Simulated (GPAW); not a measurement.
Entries from a set of simulations; values are calculated unless marked as measured.

```cif
data_cdcl2
_symmetry_space_group_name_H-M 'R-3m:H'
_symmetry_Int_Tables_number 166
_cell_length_a 3.8500
_cell_length_b 3.8500
_cell_length_c 17.4600
_cell_angle_alpha 90.000
_cell_angle_beta 90.000
_cell_angle_gamma 120.000
_cell_volume 224.13
loop_
_atom_site_label
_atom_site_type_symbol
_atom_site_symmetry_multiplicity
_atom_site_Wyckoff_symbol
_atom_site_fract_x
_atom_site_fract_y
_atom_site_fract_z
_atom_site_occupancy
Cd1 Cd 3 a 0.00000 0.00000 0.00000 1
Cl1 Cl 6 c 0.33333 0.66667 0.91667 1
_calc_subject 'CdCl2 (R-3m): G0W0 with GPAW, start to end'
_calc_method 'DFT, LDA, plane waves, PAW (and 1 further level or step)'
_calc_program 'GPAW 26.7.0'
_calc_settings_of_one_run 'cutoff 450 eV, GPAW PAW setups 1.2.1 data release, 4×4×4 k-mesh, nbands 98'
_calc_cost '3 runs, 1.9 min in all on 4 MPI ranks of Arm Neoverse V1, shared host (the runs of this entry)'
_calc_notes 'The database entry behind the starting cell has ideal inner coordinates that were not refined. The cell and positions come from the Crystallography Open Database and are kept as given unless a step says otherwise. Limits: no spin-orbit coupling. Bands and cutoff are finite, so the gap is not at the basis limit. The miss can reach some tenths of an eV and take either sign; the mesh is an error of its own.'
_calc_lda_gap '3.07 eV, indirect'
_calc_g0w0_gap_on_the_mesh '5.14 eV'
_calc_gw_settings '4×4×4 mesh, 88 bands, screening to 65 eV, Godby-Needs plasmon pole'
_calc_known_limits 'not at the basis limit; d shell near the gap, gap tends to lie low; no spin-orbit coupling'
```

[Paths, hosts, dates, memory and timing lines, banners, echoed tables and standing remarks are left out of the program output.]

[Logs are printed without paths, hosts, clocks, repeated set-up lines and the standing remarks that a program may print on its own settings, such as how far it seeks lower states.]

[Runs of the session that timed out or met a known fault of the program may be left out.]

[Hosts, paths, dates, database ids (printed as entryN), source tags and the programs' standing remarks are cut or masked in the printed files.]
